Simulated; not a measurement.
# Ta_Si in SiC (F-43m), charge −1

One charge state (−1) of a substitutional impurity in SiC (F-43m), run in a cell of 54 host atoms with 1 Si taken out and 1 Ta put in.

Calculated with an electronic-structure code; plane-wave PAW DFT, r2SCAN; relaxation and single points of a defect supercell at fixed charge in a uniform background.

**1. The starting structure**

The cell holds 54 atoms: 26 Si, 27 C and 1 Ta. Cell: a = 9.242 Å, b = 9.242 Å, c = 9.242 Å, α = 60.0°, β = 60.0°, γ = 60.0°. It derives from SiC (space group F-43m). Nearest the centre at fractional (0.333, 0.667, 0.667): Ta35 at 0.00 Å, C30 at 1.89 Å, C34 at 1.89 Å, C36 at 1.89 Å, C18 at 1.89 Å, Si25 at 3.08 Å, Si23 at 3.08 Å, Si13 at 3.08 Å. The cell carries charge −1.

Coordinates:

```xyz
54
Lattice="0.0000 6.5349 6.5349 6.5349 0.0000 6.5349 6.5349 6.5349 0.0000" Properties=species:S:1:pos:R:3 pbc="T T T"
Si    0.0000    0.0000    0.0000
C     1.0891    1.0891    1.0891
Si    2.1783    2.1783    0.0000
C     3.2674    3.2674    1.0891
Si    4.3566    4.3566    0.0000
C     5.4457    5.4457    1.0891
Si    2.1783    0.0000    2.1783
C     3.2674    1.0891    3.2674
Si    4.3566    2.1783    2.1783
C     5.4457    3.2674    3.2674
Si    6.5349    4.3566    2.1783
C     7.6240    5.4457    3.2674
Si    4.3566    0.0000    4.3566
C     5.4457    1.0891    5.4457
Si    6.5349    2.1783    4.3566
C     7.6240    3.2674    5.4457
Si    8.7132    4.3566    4.3566
C     9.8023    5.4457    5.4457
Si    0.0000    2.1783    2.1783
C     1.0891    3.2674    3.2674
Si    2.1783    4.3566    2.1783
C     3.2674    5.4457    3.2674
Si    4.3566    6.5349    2.1783
C     5.4457    7.6240    3.2674
Si    2.1783    2.1783    4.3566
C     3.2674    3.2674    5.4457
Si    4.3566    4.3566    4.3566
C     5.4457    5.4457    5.4457
Si    6.5349    6.5349    4.3566
C     7.6240    7.6240    5.4457
Si    4.3566    2.1783    6.5349
C     5.4457    3.2674    7.6240
Si    6.5349    4.3566    6.5349
C     7.6240    5.4457    7.6240
Ta    8.7132    6.5349    6.5349
C     9.8023    7.6240    7.6240
Si    0.0000    4.3566    4.3566
C     1.0891    5.4457    5.4457
Si    2.1783    6.5349    4.3566
C     3.2674    7.6240    5.4457
Si    4.3566    8.7132    4.3566
C     5.4457    9.8023    5.4457
Si    2.1783    4.3566    6.5349
C     3.2674    5.4457    7.6240
Si    4.3566    6.5349    6.5349
C     5.4457    7.6240    7.6240
Si    6.5349    8.7132    6.5349
C     7.6240    9.8023    7.6240
Si    4.3566    4.3566    8.7132
C     5.4457    5.4457    9.8023
Si    6.5349    6.5349    8.7132
C     7.6240    7.6240    9.8023
Si    8.7132    8.7132    8.7132
C     9.8023    9.8023    9.8023
```

Screening for the image-charge correction: ε∞ = 7.06, ε0 = 10.43, computed on the host (DFPT, PBEsol, on the r2SCAN cell), and a cell off the functional's own equilibrium shifts the ionic part.

The cell's shortest repeat is 9.2 Å.

**2. Geometry, r2SCAN**

Each atom starts 0.05 Å or so off its site in a random direction: a symmetric start keeps its symmetry, and would miss off-centre moves and Jahn–Teller distortions. Forces are taken on a 2×2×2 shifted mesh. The cell holds 1 electron more than the neutral one, with a uniform background that keeps it neutral on the whole.

qm1.relax/input.yaml reads:

```yaml
crystal:
  lattice:
    - [0.0, 2.17829624, 2.17829624]
    - [2.17829624, 0.0, 2.17829624]
    - [2.17829624, 2.17829624, 0.0]
  atoms:
    - { symbol: Si, position: [0.0, 0.0, 0.0] }
    - { symbol: C, position: [0.25, 0.25, 0.25] }
  supercell: [3, 3, 3]
  defects: [{ substitution: { at: 34, symbol: Ta } }]
total_charge: -1
basis:
  ecutwfc: 500
  xc_grid: 2
hamiltonian:
  xc: r2scan
  pseudopotentials: { kind: paw, paw: { folder: soft_1 } }
kpoints:
  mp_grid: { grid: [2, 2, 2], shift: [0.5, 0.5, 0.5] }
scf:
  occupations: { method: fixed }
  max_iter: 80
output:
  forces: true
  charged_corrections: { epsilon: 7.06, static_epsilon: 10.43 }
relax:
  f_tol: 0.02
  max_steps: 80
  random_displacement: { amplitude: 0.05, seed: 4404 }
checkpoint:
  write: "../qm1.relax.run"
  compress: false
  write_wavefunctions: true
  write_every: 100000
```

The run is started by

```bash
> dft run input.yaml --threads 4 --pin off --max-ram 7536MiB --backend cpu --events-out ev --progress --plain --runs-dir out
```

Numbers of over 12 decimals in the logs are rounded to 6 here.

What it wrote:

```text
[... repeated set-up lines and file paths are left out, and long positions are rounded to six places ...]
Engine: dft, aarch64-unknown-linux-gnu
Pseudopotentials: kind: paw
Pseudopotential: Si, paw, valence charge 4, recommended cutoff 500 eV (meta_gga), soft_1/Si.paw
Pseudopotential: C, paw, valence charge 4, recommended cutoff 500 eV (meta_gga), soft_1/C.paw
Pseudopotential: Ta, paw, valence charge 13, recommended cutoff 500 eV (meta_gga), soft_1/Ta.paw
Functional definition: r2SCAN
  parameter k0 = 0.174
  parameter k1 = 0.065
  parameter a1 = 4.9479
  exchange = r2scan_x(k0 = k0, k1 = k1, a1 = a1)
  correlation = r2scan_c
Crystal: 54 atoms, lattice volume = 558.142 Å³
Basis set: ecut = 500 eV, 14163 PW (Γ), exchange–correlation on 144×144×144 points (8 copies of the dense FFT grid, shifted against one another)
Bands: 167, of which v1, the nominal top of the filled ones, is band 113 counted from 1 (112 counted from 0)
Symmetry: 1 space group operations
k-points: 4 of 8 (time reversal used)
Non-local potential: Si, projectors of the file, l = 0: 2, l = 1: 2, l = 2: 1
Non-local potential: C, projectors of the file, l = 0: 2, l = 1: 2, l = 2: 1
Non-local potential: Ta, projectors of the file, l = 0: 3, l = 1: 2, l = 2: 2, l = 3: 1
PAW form: soft (Blöchl's): semilocal exchange-correlation on the pseudo side does not see the compensation charge
PAW frozen core: Si, regenerated for the run's functional (the file was generated under x = pbe(κ = 0.804, μ = 0.219515), c = pbe(β = 0.066725))
PAW frozen core: C, regenerated for the run's functional (the file was generated under x = pbe(κ = 0.804, μ = 0.219515), c = pbe(β = 0.066725))
PAW frozen core: Ta, regenerated for the run's functional (the file was generated under x = pbe(κ = 0.804, μ = 0.219515), c = pbe(β = 0.066725))
PAW one-centre angular grid: Si, 302 points (default); XC on 160 Gauss nodes
PAW one-centre angular grid: C, 302 points (default); XC on 219 of its mesh's 2255 points in the sphere
PAW one-centre angular grid: Ta, 590 points (default); XC on 160 Gauss nodes
Initial density: superposition of atomic densities (chi_scale 0.1, normalization cell, long waves kept (reshape's long-wave potential 0.15 eV rms))
Initial wavefunctions: pseudopotential atomic-orbital guess
Functional: x = r2scan, c = r2scan; τ floored in thin density (d = 2e-4 eV/Å³)
SCF iter   1: F=—  HF=-33383.800887 eV  |F-HF|=—  |Δ(HF+E_count)|=         —  Δρ=1.33e-1  dr2=1.32e2  dr2_τ=1.45e1  ethr=3.10e-3  ⟨swp⟩=4.5  Hψ=2308  notcnv=0  defer=207
preconditioner: auto → Resta (q_TF=auto, 2.347 Å⁻¹)  ε∞=4.0  [insulator: Δε(μ)=0.172 eV  Ē_g=13.353 eV  n_scr=112 (ndim 8)  ℏωp=23.2 eV  f_vac=0.000  ε∞_Penn≈4.0]
SCF iter   2: F=—  HF=-33352.972533 eV  |F-HF|=—  |Δ(HF+E_count)|=    3.08e1  Δρ=5.04e-2  dr2=1.35e1  dr2_τ=1.71e0  ethr=3.10e-3  ⟨swp⟩=5.0  Hψ=1651  notcnv=0  defer=206
SCF iter   3: F=—  HF=-33353.468224 eV  |F-HF|=—  |Δ(HF+E_count)|=   4.96e-1  Δρ=2.08e-2  dr2=2.18e0  dr2_τ=3.22e-1  ethr=3.10e-3  ⟨swp⟩=3.8  Hψ=974  notcnv=0  defer=206
SCF iter   4: F=—  HF=-33353.646686 eV  |F-HF|=—  |Δ(HF+E_count)|=   1.78e-1  Δρ=7.86e-3  dr2=3.53e-1  dr2_τ=4.70e-2  ethr=9.64e-4  ⟨swp⟩=3.2  Hψ=756  notcnv=0  defer=207
SCF iter   5: F=—  HF=-33353.673687 eV  |F-HF|=—  |Δ(HF+E_count)|=   2.70e-2  Δρ=1.22e-3  dr2=8.53e-3  dr2_τ=9.26e-4  ethr=1.56e-4  ⟨swp⟩=3.0  Hψ=846  notcnv=0  defer=208
SCF iter   6: F=—  HF=-33353.674866 eV  |F-HF|=—  |Δ(HF+E_count)|=   1.18e-3  Δρ=3.99e-4  dr2=7.77e-4  dr2_τ=1.01e-4  ethr=3.77e-6  ⟨swp⟩=3.0  Hψ=1055  notcnv=0  defer=208
SCF iter   7: F=—  HF=-33353.675085 eV  |F-HF|=—  |Δ(HF+E_count)|=   2.19e-4  Δρ=9.68e-5  dr2=9.50e-5  dr2_τ=1.18e-5  ethr=3.44e-7  ⟨swp⟩=2.0  Hψ=861  notcnv=0  defer=208
SCF iter   8: F=-33353.675081 eV  HF=-33353.675081 eV  |F-HF|=1.21e-8  |Δ(HF+E_count)|=   4.20e-6  Δρ=2.00e-5  dr2=2.02e-6  dr2_τ=1.41e-7  ethr=4.42e-9  ⟨swp⟩=4.0  Hψ=2353  notcnv=0
SCF 1 converged in 8 iterations: F = -33353.675081 eV  dr2 = 2.02e-6
  greatest PAW one-centre occupation: 1.000 electrons in one spin orbital (limit 2), on the Ta atom at site 34 (counted from 0), in its partial waves of l = 0
relax step   1: F+E_penalty+E_count = -33353.67508084 eV  Δ(F+E_penalty+E_count) = +0.000e0 eV  max|allowed force component| = 5.205e0 eV/Å  Δτ_max = 0.0000 Å  (8 SCF iters, dr2 threshold 1.00e-5 eV, accepted)
[... the SCF cycles and remarks between the steps are left out from here to the last step ...]
relax step   2: F+E_penalty+E_count = -33356.46284011 eV  Δ(F+E_penalty+E_count) = -2.788e0 eV  max|allowed force component| = 1.137e0 eV/Å  Δτ_max = 0.1591 Å  (6 SCF iters, dr2 threshold 1.00e-4 eV, accepted)
relax step   3: F+E_penalty+E_count = -33356.68304977 eV  Δ(F+E_penalty+E_count) = -2.202e-1 eV  max|allowed force component| = 1.660e0 eV/Å  Δτ_max = 0.2000 Å  (6 SCF iters, dr2 threshold 8.08e-5 eV, accepted)
relax step   4: F+E_penalty+E_count = -33356.90179949 eV  Δ(F+E_penalty+E_count) = -2.187e-1 eV  max|allowed force component| = 4.744e-1 eV/Å  Δτ_max = 0.2000 Å  (6 SCF iters, dr2 threshold 1.00e-4 eV, accepted)
relax step   5: F+E_penalty+E_count = -33356.92021457 eV  Δ(F+E_penalty+E_count) = -1.842e-2 eV  max|allowed force component| = 7.103e-2 eV/Å  Δτ_max = 0.0310 Å  (5 SCF iters, dr2 threshold 1.84e-5 eV, accepted)
relax step   6: F+E_penalty+E_count = -33356.92074119 eV  Δ(F+E_penalty+E_count) = -5.266e-4 eV  max|allowed force component| = 1.074e-2 eV/Å  Δτ_max = 0.0067 Å  (6 SCF iters, accepted)
SCF iter   1: F=—  HF=-33356.921001 eV  |F-HF|=—  |Δ(HF+E_count)|=         —  Δρ=4.85e-5  dr2=1.29e-5  dr2_τ=4.24e-5  ethr=4.91e-8  ⟨swp⟩=4.8  Hψ=1308  notcnv=0  defer=208
SCF iter   2: F=—  HF=-33356.920763 eV  |F-HF|=—  |Δ(HF+E_count)|=   2.38e-4  Δρ=2.58e-5  dr2=2.87e-6  dr2_τ=1.18e-7  ethr=5.71e-9  ⟨swp⟩=2.0  Hψ=1152  notcnv=0  defer=188
SCF iter   3: F=—  HF=-33356.920762 eV  |F-HF|=—  |Δ(HF+E_count)|=   2.77e-7  Δρ=7.27e-6  dr2=5.74e-7  dr2_τ=9.76e-8  ethr=1.27e-9  ⟨swp⟩=2.0  Hψ=922  notcnv=0  defer=188
SCF iter   4: F=-33356.920762 eV  HF=-33356.920762 eV  |F-HF|=1.97e-8  |Δ(HF+E_count)|=   3.84e-8  Δρ=2.61e-6  dr2=5.07e-8  dr2_τ=6.45e-9  ethr=4.42e-11  ⟨swp⟩=3.8  Hψ=2374  notcnv=0
SCF 7 converged in 4 iterations: F = -33356.920762 eV  dr2 = 5.07e-8
relax step   7: F+E_penalty+E_count = -33356.92076230 eV  Δ(F+E_penalty+E_count) = -2.111e-5 eV  max|allowed force component| = 2.588e-3 eV/Å  Δτ_max = 0.0006 Å  (4 SCF iters, accepted)
NSCF: frozen V_eff on 4 k-points
the band table was solved once a step of the walk had ended and its energy, with any forces and stress, was formed, with the checks that follow a solve (3841 applications of the Hamiltonian). They found nothing against the state; [...]
iter 1 solved again at ethr=2.25e-11 eV; its pass at ethr=3.10e-3 eV (dr2=5.08e-8 eV) is discarded
SCF iter   1: F=—  HF=-33356.920762 eV  |F-HF|=—  |Δ(HF+E_count)|=         —  Δρ=2.61e-6  dr2=5.09e-8  dr2_τ=6.46e-9  ethr=2.25e-11  ⟨swp⟩=1.0  Hψ=1868  notcnv=0
SCF iter   2: F=-33356.920762 eV  HF=-33356.920762 eV  |F-HF|=1.08e-9  |Δ(HF+E_count)|=   2.75e-9  Δρ=1.46e-6  dr2=1.07e-8  dr2_τ=1.83e-9  ethr=2.25e-11  ⟨swp⟩=4.0  Hψ=1832  notcnv=0
SCF 8 converged in 2 iterations: F = -33356.920762 eV  dr2 = 1.07e-8
NSCF: frozen V_eff on 4 k-points
the band table was solved once a step of the walk had ended and its energy, with any forces and stress, was formed, with the checks that follow a solve (2521 applications of the Hamiltonian). They found nothing against the state; [...]
SCF converged after 2 iterations
Free energy (F): -33356.920762 eV
Harris-Foulkes:  -33356.920762 eV  (|F-HF|=1.08e-9)
Internal energy: -33356.920762 eV  (E = F + TS)
E sigma→0 (E₀):  -33356.920762 eV
Fermi energy:    12.196583 eV
--- Per-component energies (eV) ---
  E_band       = 523.898344
  E_kinetic    = 3994.319341
  E_local      = -3642.449703  (includes V_loc(G=0)·N_el)
  E_nonlocal   = 1162.218312
  E_hartree    = 1308.577489
  E_xc         = -3005.377266
  E_vxc        = -3409.376754  (∫ρ·V_xc dr)
  E_paw        = -24554.395124  (= ΣΔE_a)
  E_vpaw       = -358.011692  (= ΣTr[D̂ρ^β])
  E_aug_tail   = 0.000447  (compensation charges beyond the density's cutoff)
  E_vtau       = 160.044936  (kinetic-family band-sum trace: ∫τ·v_τ [+ j·A + Jᵃ·Aᵃ] dr)
  E_ewald      = -8616.401566
  E_core_change = -3.412693  (= ΣΔE_core)
  E_smearing   = -0.000000  (= −TS)
  E_closure    = -0.000000  (closes the sum)
  E_deformation_potential = -18.505103  (in the stress; not in F)
  Σ components = -33356.920762   (vs F -33356.920762, Δ=0.00e0)
--- Forces (eV/Å), atoms counted from 1 ---
  atom   1  Si    -0.00090433     0.00054807     0.00078087
  atom   2  C     -0.00014431     0.00025161    -0.00023600
  [... 2 atoms left out ...]
  atom   5  Si    -0.00084808     0.00091815     0.00010021
  [... 7 atoms left out ...]
  atom  13  Si    -0.00208497     0.00102182     0.00166220
  [... 4 atoms left out ...]
  atom  18  C      0.00187592     0.00010022     0.00005184
  [... 4 atoms left out ...]
  atom  23  Si     0.00005350    -0.00028022    -0.00040730
  [... 6 atoms left out ...]
  atom  30  C      0.00178157    -0.00184081     0.00038892
  atom  31  Si     0.00043024    -0.00130025    -0.00065132
  [... 2 atoms left out ...]
  atom  34  C      0.00023454    -0.00187840    -0.00023239
  atom  35  Ta    -0.00104340    -0.00001526    -0.00253019
  atom  36  C     -0.00027187    -0.00022536     0.00029847
  [... 16 atoms left out ...]
  atom  53  Si     0.00149157    -0.00076248     0.00049352
  [... 1 atom left out ...]
  max |Σ_I F_I| component: 3.14e-3 eV/Å
--- Charged-cell corrections in eV (Makov–Payne, q = -1.000 e, ε = 10.430) ---
  F (periodic)     = -33356.920762  (uncorrected; the corrections below are reported, never added to it)
  E_corr1          = +0.242156  (monopole, q²α_M/2εL)
  F Makov-Payne    = -33356.678606  (F + E_corr1; no measured alignment; for a localised charge, not one spread in a band: unchecked)
  no potential alignment in this run, which stands beside a crystal: run the host's input off dft write-host-input, and read the two finished runs by dft place-levels (neither reads a slab, a wire or a sheet, whose cell leaves a vacuum)
--- Band table (eV) ---
  k-point 0: bands = ["-58.9051", "-25.0257", "-24.9710", "-24.9065", [... 159 left out ...] "18.4274", "18.4287", "18.6502", "18.7782"]
  k-point 1: bands = ["-58.9051", "-25.0257", "-24.9710", "-24.9065", [... 159 left out ...] "18.3377", "18.3771", "18.4535", "18.4973"]
  [... further k-points left out ...]
--- Relaxed structure (7 steps of the walk, 7 accepted, 0 SCFs on fresh bases) ---
  F+E_penalty+E_count = -33356.92076230 eV   max|allowed force component| = 2.588e-3 eV/Å
  atoms:
    - { symbol: Si, position: [-4.169164783307175e-5, -0.000502, 0.000174] }
    - { symbol: C, position: [0.084075, 0.082712, 0.082876] }
    [... 2 atoms left out ...]
    - { symbol: Si, position: [-0.001165, 0.001239, 0.665377] }
    [... 7 atoms left out ...]
    - { symbol: Si, position: [-0.000921, 0.665769, 0.001434] }
    [... 4 atoms left out ...]
    - { symbol: C, position: [0.067766, 0.755369, 0.753465] }
    [... 4 atoms left out ...]
    - { symbol: Si, position: [0.333117, 0.003091, 0.666106] }
    [... 6 atoms left out ...]
    - { symbol: C, position: [0.423695, 0.394592, 0.756678] }
    - { symbol: Si, position: [0.333273, 0.665652, 0.003811] }
    [... 2 atoms left out ...]
    - { symbol: C, position: [0.420490, 0.755371, 0.400762] }
    - { symbol: Ta, position: [0.338598, 0.661707, 0.671593] }
    - { symbol: C, position: [0.424093, 0.757435, 0.757084] }
    [... 16 atoms left out ...]
    - { symbol: Si, position: [0.670825, 0.665642, 0.666250] }
    [... 1 atom left out ...]
```

The job ended after 3 min (4 threads of Arm Neoverse V1, shared host; peak memory 2.8 GiB).

Relaxation path:

```
step  energy less that of the first step (eV)  largest force component (eV/Å)
   1                                   0.0000                          5.2055
   2                                  -2.7878                          1.1369
   3                                  -3.0080                          1.6604
   4                                  -3.2267                          0.4744
   5                                  -3.2451                          0.0710
   6                                  -3.2457                          0.0107
   7                                  -3.2457                          0.0026
```

The atoms that moved most (Å, from the sites as typed, ahead of the random displacement, the mean shift of all atoms taken out):

```
atom      dx      dy      dz  length
 C36   0.100   0.091   0.100   0.168
 C30  -0.096   0.086  -0.096   0.161
 C18   0.062  -0.082  -0.064   0.122
 C34  -0.064  -0.082   0.062   0.122
Ta35   0.004   0.063   0.004   0.064
Si29  -0.023  -0.008  -0.023   0.033
Si31   0.023   0.021  -0.005   0.031
Si53  -0.005   0.021   0.023   0.031
```

The largest force component ends at 0.0026 eV/Å, within the tolerance of 0.02 eV/Å. The energy fell by 3.25 eV, counted from the randomly displaced start.

Neighbours of Ta35 at the end:

```
atom  distance (Å)
 C36         2.013
 C30         2.017
 C34         2.045
 C18         2.045
Si53         3.064
Si31         3.064
Si47         3.069
Si25         3.069
Si51         3.094
Si13         3.094
Si23         3.105
Si29         3.120
```

[end of part 1 of 2]

[Logs are printed without paths, hosts, clocks, repeated set-up lines and the standing remarks that a program may print on its own settings, such as how far it seeks lower states.]

[Hosts, paths, dates, database ids (printed as entryN), source tags and the programs' standing remarks are cut or masked in the printed files.]

[A defect's name tells the site on which it was built; relaxed atoms can leave that site.]

[For some hosts the program warned that the k-mesh of the response run may be too coarse for force constants and the static dielectric constant; such warnings are not shown here.]
